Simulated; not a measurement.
## CsH (Fm-3m): phonons against volume

Aim: how the vibrations of CsH shift with volume, and the expansion that follows.

Main program and level: unnamed code; DFT PBEsol, scalar-relativistic, plane waves, PAW.

Most raw output is cut from this account.

The database entry behind the starting cell differs from later determinations by our own check (0.1 to 0.3 % short, probably kX units), so it need not match the best structure at ambient conditions.

## Step 1: The starting structure

It takes space group Fm-3m (No. 225, cubic). Conventional cell: a = 6.376 Å, b = 6.376 Å, c = 6.376 Å, α = 90.00°, β = 90.00°, γ = 90.00°. Nearest to Cs lie 6 H at 3.19 Å. Nearest to H lie 6 Cs at 3.19 Å. Farther neighbours are not listed.

## Step 2: A first coarse run

A cheap single point shows whether the cell is a metal or an insulator and how far it is from rest; that sets the k-mesh and the occupations of what follows.

File input.yaml:

```yaml
crystal:
  lattice:
    - [0.0, 3.188, 3.188]
    - [3.188, 0.0, 3.188]
    - [3.188, 3.188, 0.0]
  atoms:
    - { symbol: Cs, position: [0.0, 0.0, 0.0] }
    - { symbol: H, position: [0.5, 0.5, 0.5] }
kpoints:
  mp_grid: { grid: [6, 6, 6] }
hamiltonian:
  xc: pbesol
scf:
  occupations: { method: gaussian, width: 0.1 }
output:
  forces: true
  stress: true
  eigenvalues: true
```

Run with:

```sh
dft run input.yaml --threads 2 --pin off --max-ram 5120MiB --backend cpu --events-out ev --progress --plain --runs-dir out
```

The job ended after 0.51 s (2 threads of Arm Neoverse V2, shared host; peak memory 0.28 GiB; 0.85 s of CPU time).

Numbers from this step:

```yaml
pressure: -0.5227 GPa
gap_on_the_k_mesh: 2.146 eV
volume_per_atom: 32.40 Å³
```

The start is under -0.52 GPa at this level and looks like an insulator or semiconductor on this mesh.

## Step 3: Relaxation

Phonons are second derivatives about a minimum, so cell and atoms are relaxed first, inside the symmetry of the start.

input.yaml, the sections that differ from step 2:

```yaml
kpoints:
  mp_grid: { grid: [8, 8, 8] }
scf:
  occupations: { method: gaussian, width: 0.02 }
output:
  forces: true
  stress: true
  eigenvalues: true
  write_density: true
  write_potential: true
  elf: true
  volumetric_format: npy
relax:
  adjacent_minimum: "off"
  f_tol: 0.005
  max_steps: 80
  cell: { stress_tol: 0.05 }
# crystal, hamiltonian: as in step 2
```

Run time: 2.8 s. Hardware: 2 threads; peak memory 0.33 GiB; 5.2 s of CPU time.

The steps of the relaxation:

```tsv
step	energy less that of the first step (eV)	largest force component (eV/Å)	pressure (GPa)	volume (Å³)
1	0.0000	0.0000	-0.52	64.80
2	-0.0045	0.0000	-0.30	63.14
3	-0.0067	0.0000	0.02	61.04
4*	-0.0062	0.0000	0.02	61.04
```

Relaxation steps marked * repeat the geometry before them on a plane-wave basis chosen anew for their cell, so energy and pressure can jump there.

The run keeps the 48 symmetry operations that it works with, so distortions that break them were not tested.

```tsv
conventional cell, symmetrised	before	after	change
a (Å)	6.376	6.250	-2.0 %
b (Å)	6.376	6.250	-2.0 %
c (Å)	6.376	6.250	-2.0 %
volume (Å³/atom)	32.40	30.52	-5.8 %
```

The relaxed structure:

```
Cs H
1.0
     0.00000    3.12516    3.12516
     3.12516    0.00000    3.12516
     3.12516    3.12516    0.00000
Cs H
1 1
Direct
  0.00000 0.00000 0.00000
  0.50000 0.50000 0.50000
```

Numbers from this step:

| Item | Value |
| --- | --- |
| pressure | 0.01910 GPa |
| gap on the k-mesh | 2.063 eV |
| volume per atom | 30.52 Å³ |

ELF in the ac plane of the conventional cell at fractional y = 0.000, with atoms of Cs and H within 0.2 Å of it. It is the smooth field of the valence electrons, not physical close to the nuclei.

Values, 9 rows by 16 columns, each cell a mean:
```
0.43 0.73 0.86 0.55 0.14 0.46 0.95 0.99 0.99 0.99 0.74 0.16 0.33 0.79 0.82 0.52
0.74 0.69 0.51 0.19 0.04 0.14 0.35 0.43 0.44 0.39 0.22 0.05 0.10 0.39 0.63 0.72
0.27 0.23 0.13 0.04 0.05 0.23 0.44 0.55 0.56 0.50 0.34 0.11 0.03 0.08 0.19 0.26
0.96 0.93 0.66 0.14 0.27 0.74 0.86 0.71 0.63 0.80 0.83 0.48 0.11 0.39 0.88 0.95
1.00 1.00 0.79 0.18 0.38 0.83 0.76 0.24 0.11 0.56 0.86 0.61 0.16 0.50 0.97 1.00
0.85 0.81 0.53 0.11 0.22 0.66 0.83 0.80 0.78 0.84 0.78 0.40 0.09 0.32 0.75 0.84
0.26 0.21 0.12 0.03 0.03 0.14 0.29 0.38 0.39 0.33 0.20 0.05 0.02 0.07 0.17 0.24
0.81 0.80 0.66 0.29 0.06 0.21 0.53 0.63 0.65 0.60 0.38 0.08 0.14 0.53 0.77 0.82
0.24 0.62 0.86 0.59 0.15 0.49 0.97 1.00 1.00 0.99 0.78 0.17 0.36 0.82 0.79 0.37
```
Columns run along a (6.3 Å), rows up along c (6.3 Å), edges of the conventional cell, whose origin can differ from the input's. Atoms in or near the plane, at fractional coordinates: Cs at (0.00, 0.00), Cs at (0.50, 0.50), H at (0.50, 0.00), H at (0.00, 0.50).

Electrostatic potential energy in the ac plane of the conventional cell at fractional y = 0.000, with atoms of Cs and H within 0.2 Å of it. With pseudopotentials it is smooth inside the atoms' cores, unlike the true potential.

Ten even steps from '0' (-21 eV) to '9' (8 eV), each cell a mean:
```
10168997259997300
00379999999998510
24689999999998753
78899999999999887
99999988778899999
99999864235789999
99998730001589999
28998600100379995
06998500110279992
69998610000489997
99999751003689999
99999876567899999
88999998888999998
56889999999999876
02589999999998631
00268999689998400
10058996029997201
```
Columns run along a (6.3 Å; values clipped at the 3rd and 97th percentile), rows up along c (6.3 Å), edges of the conventional cell, whose origin can differ from the input's. Atoms in or near the plane, at fractional coordinates: Cs at (0.00, 0.00), Cs at (0.50, 0.50), H at (0.50, 0.00), H at (0.00, 0.50).

Valence density in the ac plane of the conventional cell at fractional y = 0.000, with atoms of Cs and H within 0.2 Å of it. It is the smooth field of the valence electrons, not physical close to the nuclei.

Values in e/Å³, 9 rows by 16 columns, each cell a mean:
```
0.7 1.0 0.7 0.2 0.1 0.1 0.2 0.4 0.6 0.3 0.1 0.1 0.1 0.5 1.0 0.9
0.5 0.4 0.2 0.1 0.0 0.0 0.1 0.1 0.1 0.1 0.0 0.0 0.0 0.1 0.3 0.5
0.1 0.1 0.0 0.0 0.0 0.1 0.2 0.3 0.3 0.2 0.1 0.0 0.0 0.0 0.1 0.1
0.3 0.2 0.1 0.1 0.1 0.4 0.8 1.0 0.9 1.0 0.6 0.2 0.1 0.1 0.1 0.3
1.0 0.4 0.1 0.1 0.2 0.6 1.1 0.5 0.3 0.9 0.9 0.3 0.1 0.1 0.2 0.7
0.2 0.1 0.1 0.0 0.1 0.3 0.7 0.9 0.9 0.8 0.4 0.1 0.1 0.1 0.1 0.2
0.1 0.1 0.0 0.0 0.0 0.1 0.1 0.2 0.2 0.1 0.1 0.0 0.0 0.0 0.1 0.1
0.8 0.6 0.3 0.1 0.0 0.0 0.1 0.1 0.1 0.1 0.1 0.0 0.1 0.2 0.5 0.7
0.5 1.0 0.8 0.3 0.1 0.1 0.2 0.6 0.8 0.3 0.1 0.1 0.1 0.5 1.0 0.7
```
Columns run along a (6.3 Å), rows up along c (6.3 Å), edges of the conventional cell, whose origin can differ from the input's. Atoms in or near the plane, at fractional coordinates: Cs at (0.00, 0.00), Cs at (0.50, 0.50), H at (0.50, 0.00), H at (0.00, 0.50).

The relaxation ends with a pressure of 0.02 GPa.

## Step 4: Relaxing to small residual forces and stress

The relaxation is repeated with tighter thresholds on force and stress, since phonons are sensitive to what is left; a change of mesh or smearing in the input moves the cell too.

File input.yaml:

```yaml
crystal:
  lattice:
    - [0.0, 3.1251553719, 3.1251553719]
    - [3.1251553719, 0.0, 3.1251553719]
    - [3.1251553719, 3.1251553719, 0.0]
  atoms:
    - { symbol: Cs, position: [0.0, 0.0, 0.0] }
    - { symbol: H, position: [0.5, 0.5, 0.5] }
kpoints:
  mp_grid: { grid: [8, 8, 8] }
hamiltonian:
  xc: pbesol
scf:
  occupations: { method: fixed }
output:
  forces: true
  stress: true
  eigenvalues: true
relax:
  adjacent_minimum: "off"
  f_tol: 0.001
  max_steps: 60
  cell: { stress_tol: 0.01 }
```

The job ended after 2 s (2 threads; peak memory 0.31 GiB; 3.7 s of CPU time).

Little changed from the start: no atom moved by 0.005 Å and no cell edge by 0.1 %.

Numbers from this step:

- pressure: 0.009736 GPa
- gap on the k-mesh: 2.064 eV
- volume per atom: 30.55 Å³

The residual pressure is 0.0097 GPa, small enough for phonons.

## Step 5: Lattice dynamics at this volume, V/V0 1

Phonons at this volume give one point of F(V, T); meshes stay fixed along the series.

File input.yaml:

```yaml
crystal:
  lattice:
    - [0.0, 3.1261165417, 3.1261165417]
    - [3.1261165417, 0.0, 3.1261165417]
    - [3.1261165417, 3.1261165417, 0.0]
  atoms:
    - { symbol: Cs, position: [0.0, 0.0, 0.0] }
    - { symbol: H, position: [0.5, 0.5, 0.5] }
kpoints:
  mp_grid: { grid: [8, 8, 8] }
hamiltonian:
  xc: pbesol
scf:
  occupations: { method: fixed }
output:
  eigenvalues: true
phonons:
  method: dfpt
  dielectric: true
  rigid_motions: translations
  qmesh: [4, 4, 4]
  temperatures: { t_max: 1000, t_step: 50 }
  qpath:
    path:
      - [[0.0, 0.0, 0.0], [0.5, 0.0, 0.5], [0.625, 0.25, 0.625]]
      - [[0.375, 0.375, 0.75], [0.0, 0.0, 0.0], [0.5, 0.5, 0.5], [0.5, 0.25, 0.75], [0.5, 0.0, 0.5]]
    npoints: 10
```

It took 1.7 min on 2 threads; peak memory 0.95 GiB.

Numbers from this step:

| Item | Value |
| --- | --- |
| Γ frequencies | 0, 0, 0, 402.1, 402.1, 402.1 cm⁻¹ (negative: imaginary) |
| lowest frequency on the path | 0 cm⁻¹ |
| zero-point energy | 0.1049 eV/cell |
| point group | m-3m |
| highest frequency | 698.8 cm⁻¹ |
| Debye temperature from the second moment | 694 K |

LO-TO term included. The phonon branches at the labelled points (cm⁻¹):

```tsv
point	branch 1	branch 2	branch 3	branch 4	branch 5	branch 6
Γ	0	0	0	402	402	689
halfway	26	26	55	425	425	637
X	34	34	61	428	428	489
halfway	36	41	60	440	469	488
U	39	51	56	468	483	550
jump to K	39	51	56	468	483	550
halfway	33	35	51	445	480	675
Γ	0	0	0	402	402	689
halfway	30	30	46	459	459	694
L	38	38	64	506	506	699
halfway	40	47	60	487	493	633
W	46	52	52	468	468	556
halfway	41	41	59	445	486	498
X	34	34	61	428	428	489
```

Tetrahedra on 20 20 20, mean over bins of 10 cm⁻¹. Table of phonon density of states by wavenumber; read off at these points:

wavenumber (cm⁻¹), phonon density of states (1/cm⁻¹/cell) and a bar:
```
        5      0.000 
       35      0.103 ##############################
       75      0.000 
      105      0.000 
      135      0.000 
      175      0.000 
      205      0.000 
      235      0.000 
      275      0.000 
      305      0.000 
      335      0.000 
      375      0.000 
      405      0.001 
      435      0.017 #####
      475      0.030 #########
      485      0.036 ###########
      505      0.012 ####
      535      0.002 #
      575      0.004 #
      605      0.005 #
      635      0.006 ##
      675      0.009 ##
      685      0.012 ###
      705      0.000
```

Harmonic. Thermo, by row:

```tsv
T (K)	F_vib (meV/atom)	S (J/mol-atom/K)	C_V (J/mol-atom/K)
0	52.44	0	0
50	50.1	10.79	10.87
100	42.22	18.89	12.55
150	30.95	24.35	14.61
200	17.14	28.86	16.84
250	1.14	32.82	18.67
300	-16.8	36.35	20.05
350	-36.48	39.53	21.07
400	-57.72	42.39	21.82
450	-80.37	44.99	22.38
500	-104.3	47.38	22.81
550	-129.4	49.57	23.15
600	-155.7	51.59	23.41
650	-182.9	53.48	23.62
700	-211.1	55.23	23.79
750	-240.1	56.88	23.93
800	-270	58.43	24.05
850	-300.7	59.89	24.15
900	-332.1	61.27	24.23
950	-364.1	62.58	24.3
1000	-396.9	63.83	24.36
```

The modes has structure finer than the step of the table below, so its rows give means over 25 cm⁻¹, whole bins alone (the curve runs from -10 to 730 cm⁻¹). Peaks (cm⁻¹: height): Cs 41.2: 0.100; H 483.2: 0.0350, 678.5: 0.00989.

Phonopy on the run's constants, 15x15x15 mesh, Gaussian sigma 5.3 cm⁻¹. Table of modes by wavenumber; means over each step; values in 1/cm⁻¹/cell:

```tsv
wavenumber (cm⁻¹)	Cs	H
25	0.0364	9.2e-5
50	0.0736	9.0e-5
75	0.00890	6.4e-6
100	0	0
125	0	0
150	0	0
175	0	0
200	0	0
225	0	0
250	0	0
275	0	0
300	0	0
325	0	0
350	0	0
375	0	4.0e-7
400	2.4e-6	5.8e-4
425	4.0e-5	0.00905
450	6.0e-5	0.0208
475	3.5e-5	0.0301
500	5.9e-6	0.0207
525	0	0.00240
550	0	0.00302
575	0	0.00411
600	0	0.00490
625	0	0.00563
650	5.7e-6	0.00654
675	1.9e-5	0.00857
700	8.8e-6	0.00354
```

Born charge (rows field, columns displacement) (e), principal values of the symmetric part by kind of site:

```tsv
atom	atoms with these values	low	middle	high	mean
Cs1	1	1.13	1.13	1.13	1.13
H2	1	-1.13	-1.13	-1.13	-1.13
```

In full for Cs1:

```
1.13 0.00 0.00
0.00 1.13 0.00
0.00 0.00 1.13
```

ε∞:

```
3.30 0.00 0.00
0.00 3.30 0.00
0.00 0.00 3.30
```

No LO-TO term. The modes at Γ (shares of kinetic energy by element, %):

```tsv
mode	frequency (cm⁻¹)	symmetry	Cs %	H %
1	0.0	T1u	99	1
2	0.0	T1u	99	1
3	0.0	T1u	99	1
4	402.1	T1u	1	99
5	402.1	T1u	1	99
6	402.1	T1u	1	99
```

Displacements in mode 6 (402.1 cm⁻¹), the largest set to 1:
```
Cs1  0.00 -0.01 -0.01
H2   0.00  1.00  0.84
```

No mode is imaginary beyond numerical noise at the solved wavevectors.

## Step 6: A cell at another volume, V/V0 1.015

Symmetry fixes every atom, so a single point at the scaled cell gives the energy and pressure of this member.

The cell differs from the one that the last finished run ended in (a 4.421 → 4.443 Å, b 4.421 → 4.443 Å, c 4.421 → 4.443 Å).

input.yaml, the sections that differ from step 5:

```yaml
crystal:
  lattice:
    - [0.0, 3.1416696163, 3.1416696163]
    - [3.1416696163, 0.0, 3.1416696163]
    - [3.1416696163, 3.1416696163, 0.0]
  atoms:
    - { symbol: Cs, position: [0.0, 0.0, 0.0] }
    - { symbol: H, position: [0.5, 0.5, 0.5] }
output:
  forces: true
  stress: true
  eigenvalues: true
# kpoints, hamiltonian, scf: as in step 5
# phonons: removed
```

Elapsed: 0.7 s, on 2 threads; peak memory 0.29 GiB; 1.2 s of CPU time.

This step gave:

* pressure: -0.1367 GPa
* gap on the k-mesh: 2.086 eV
* volume per atom: 31.01 Å³

At this level the gap is 2.09 eV on the k-mesh of the self-consistent run, which can miss the band edges.

## Step 7: Lattice dynamics at this volume, V/V0 1.015

The same q-mesh and k-mesh are kept at every volume, so that much of their error can cancel in the differences.

input.yaml, the sections that differ from step 6:

```yaml
output:
  eigenvalues: true
phonons:
  method: dfpt
  dielectric: true
  rigid_motions: translations
  qmesh: [4, 4, 4]
  temperatures: { t_max: 1000, t_step: 50 }
  qpath:
    path:
      - [[0.0, 0.0, 0.0], [0.5, 0.0, 0.5], [0.625, 0.25, 0.625]]
      - [[0.375, 0.375, 0.75], [0.0, 0.0, 0.0], [0.5, 0.5, 0.5], [0.5, 0.25, 0.75], [0.5, 0.0, 0.5]]
    npoints: 10
# crystal, kpoints, hamiltonian, scf: as in step 6
```

Elapsed: 1.7 min, on 2 threads; peak memory 0.96 GiB.

LO-TO term included. Phonon branches along the path, in cm⁻¹:

```tsv
point	branch 1	branch 2	branch 3	branch 4	branch 5	branch 6
Γ	0	0	0	391	391	681
halfway	26	26	54	414	414	628
X	34	34	61	418	418	481
halfway	36	41	60	430	459	481
U	39	50	56	457	475	540
jump to K	39	50	56	457	475	540
halfway	33	34	50	434	468	666
Γ	0	0	0	391	391	681
halfway	29	29	45	447	447	686
L	38	38	64	493	493	690
halfway	39	46	59	476	481	624
W	45	51	51	460	460	545
halfway	41	41	58	435	478	487
X	34	34	61	418	418	481
```

No mode is imaginary beyond numerical noise at the solved wavevectors. The highest zone-centre mode (no LO–TO term) moved by -2.8 % for a volume change of +1.5 %.

## Step 8: Single point at a scaled cell, V/V0 0.985

The cell differs from the one that the last finished run ended in (a 4.443 → 4.399 Å, b 4.443 → 4.399 Å, c 4.443 → 4.399 Å).

input.yaml, the sections that differ from step 7:

```yaml
crystal:
  lattice:
    - [0.0, 3.1104071482, 3.1104071482]
    - [3.1104071482, 0.0, 3.1104071482]
    - [3.1104071482, 3.1104071482, 0.0]
  atoms:
    - { symbol: Cs, position: [0.0, 0.0, 0.0] }
    - { symbol: H, position: [0.5, 0.5, 0.5] }
output:
  forces: true
  stress: true
  eigenvalues: true
# kpoints, hamiltonian, scf: as in step 7
# phonons: removed
```

Run time: 0.68 s. Hardware: 2 threads; peak memory 0.29 GiB.

The run ends at a pressure of 0.17 GPa.

## Step 9: Other settings for the ground state

One run with other settings shows how much the ground state depends on them.

This step: DFT PBEsol, scalar-relativistic, plane waves, PAW; settings changed.

input.yaml, as its differences from that of step 8:

```diff
@@ -14,5 +14,7 @@
   occupations: { method: fixed }
+  convergence: { dr2_threshold: 1.0e-08 }
 output:
   forces: true
+  eigenvalues: true
   stress: true
-  eigenvalues: true
+accuracy: low
```

It took 0.65 s on 2 threads; peak memory 0.29 GiB.

The run finished with changed settings (scf.convergence.dr2_threshold = 1e-08 and accuracy = "low"); it serves as a test.

## Step 10: Lattice dynamics at this volume, V/V0 0.985

This step: DFT PBEsol, scalar-relativistic, plane waves, PAW.

input.yaml, the sections that differ from step 9:

```yaml
scf:
  occupations: { method: fixed }
output:
  eigenvalues: true
phonons:
  method: dfpt
  dielectric: true
  rigid_motions: translations
  qmesh: [4, 4, 4]
  temperatures: { t_max: 1000, t_step: 50 }
  qpath:
    path:
      - [[0.0, 0.0, 0.0], [0.5, 0.0, 0.5], [0.625, 0.25, 0.625]]
      - [[0.375, 0.375, 0.75], [0.0, 0.0, 0.0], [0.5, 0.5, 0.5], [0.5, 0.25, 0.75], [0.5, 0.0, 0.5]]
    npoints: 10
# crystal, kpoints, hamiltonian: as in step 9
# accuracy: removed
```

Elapsed: 99 s, on 2 threads; peak memory 0.93 GiB; 3.3 min of CPU time.

No mode is imaginary beyond numerical noise at the solved wavevectors. The highest zone-centre mode (no LO–TO term) moved by +2.8 % for a volume change of -1.5 %.

## Step 11: A cell at another volume, V/V0 1.03

The cell differs from the one that the last finished run ended in (a 4.399 → 4.465 Å, b 4.399 → 4.465 Å, c 4.399 → 4.465 Å).

input.yaml, the sections that differ from step 10:

```yaml
crystal:
  lattice:
    - [0.0, 3.1570702037, 3.1570702037]
    - [3.1570702037, 0.0, 3.1570702037]
    - [3.1570702037, 3.1570702037, 0.0]
  atoms:
    - { symbol: Cs, position: [0.0, 0.0, 0.0] }
    - { symbol: H, position: [0.5, 0.5, 0.5] }
output:
  forces: true
  stress: true
  eigenvalues: true
# kpoints, hamiltonian, scf: as in step 10
# phonons: removed
```

Run time: 0.72 s. Hardware: 2 threads; peak memory 0.29 GiB.

The run ends at a pressure of -0.27 GPa.

## Step 12: A run with changed settings

This step: DFT PBEsol, scalar-relativistic, plane waves, PAW; settings changed.

input.yaml, as its differences from that of step 11:

```diff
@@ -12,2 +12,3 @@
   xc: pbesol
+  dispersion: d3bjatm
 scf:
@@ -16,3 +17,5 @@
   forces: true
+  eigenvalues: true
   stress: true
-  eigenvalues: true
+basis:
+  ecutrho_ratio: 6
```

Run time: 0.8 s. Hardware: 2 threads; peak memory 0.33 GiB; 1.4 s of CPU time.

Against step 11, the gap on the k-mesh stays at 2.11 eV and the pressure goes from -0.273 GPa to -0.929 GPa.

## Step 13: Lattice dynamics at this volume, V/V0 1.03

This step: DFT PBEsol, scalar-relativistic, plane waves, PAW.

input.yaml, the sections that differ from step 12:

```yaml
hamiltonian:
  xc: pbesol
output:
  eigenvalues: true
phonons:
  method: dfpt
  dielectric: true
  rigid_motions: translations
  qmesh: [4, 4, 4]
  temperatures: { t_max: 1000, t_step: 50 }
  qpath:
    path:
      - [[0.0, 0.0, 0.0], [0.5, 0.0, 0.5], [0.625, 0.25, 0.625]]
      - [[0.375, 0.375, 0.75], [0.0, 0.0, 0.0], [0.5, 0.5, 0.5], [0.5, 0.25, 0.75], [0.5, 0.0, 0.5]]
    npoints: 10
# crystal, kpoints, scf: as in step 12
# basis: removed
```

Run time: 1.7 min. Hardware: 2 threads; peak memory 0.96 GiB.

LO-TO term included. Phonon branches along the path, in cm⁻¹:

```tsv
point	branch 1	branch 2	branch 3	branch 4	branch 5	branch 6
Γ	0	0	0	380	380	673
halfway	27	27	52	403	403	620
X	35	35	60	408	408	474
halfway	36	41	59	420	450	473
U	38	50	56	446	466	531
jump to K	38	50	56	446	466	531
halfway	33	33	50	424	456	657
Γ	0	0	0	380	380	673
halfway	29	29	45	435	435	677
L	37	37	63	481	481	681
halfway	39	45	59	466	470	615
W	44	51	51	451	451	534
halfway	41	41	58	426	470	477
X	35	35	60	408	408	474
```

No mode is imaginary beyond numerical noise at the solved wavevectors. The highest zone-centre mode (no LO–TO term) moved by -5.6 % for a volume change of +3.0 %.

## Step 14: Single point at a scaled cell, V/V0 0.97

The cell differs from the one that the last finished run ended in (a 4.465 → 4.376 Å, b 4.465 → 4.376 Å, c 4.465 → 4.376 Å).

input.yaml, the sections that differ from step 13:

```yaml
crystal:
  lattice:
    - [0.0, 3.0945374479, 3.0945374479]
    - [3.0945374479, 0.0, 3.0945374479]
    - [3.0945374479, 3.0945374479, 0.0]
  atoms:
    - { symbol: Cs, position: [0.0, 0.0, 0.0] }
    - { symbol: H, position: [0.5, 0.5, 0.5] }
output:
  forces: true
  stress: true
  eigenvalues: true
# kpoints, hamiltonian, scf: as in step 13
# phonons: removed
```

Run time: 0.63 s. Hardware: 2 threads; peak memory 0.29 GiB.

The run ends at a pressure of 0.34 GPa.

(Continued in part 2 of 2.)

[Logs are printed without paths, hosts, clocks, repeated set-up lines and the standing remarks that a program may print on its own settings, such as how far it seeks lower states.]

[Hosts, paths, dates, database ids (printed as entryN), source tags and the programs' standing remarks are cut or masked in the printed files.]

[A step with changed settings may run another functional than the one named; its input shows which.]

[Of the runs on displaced cells, only some may be shown.]
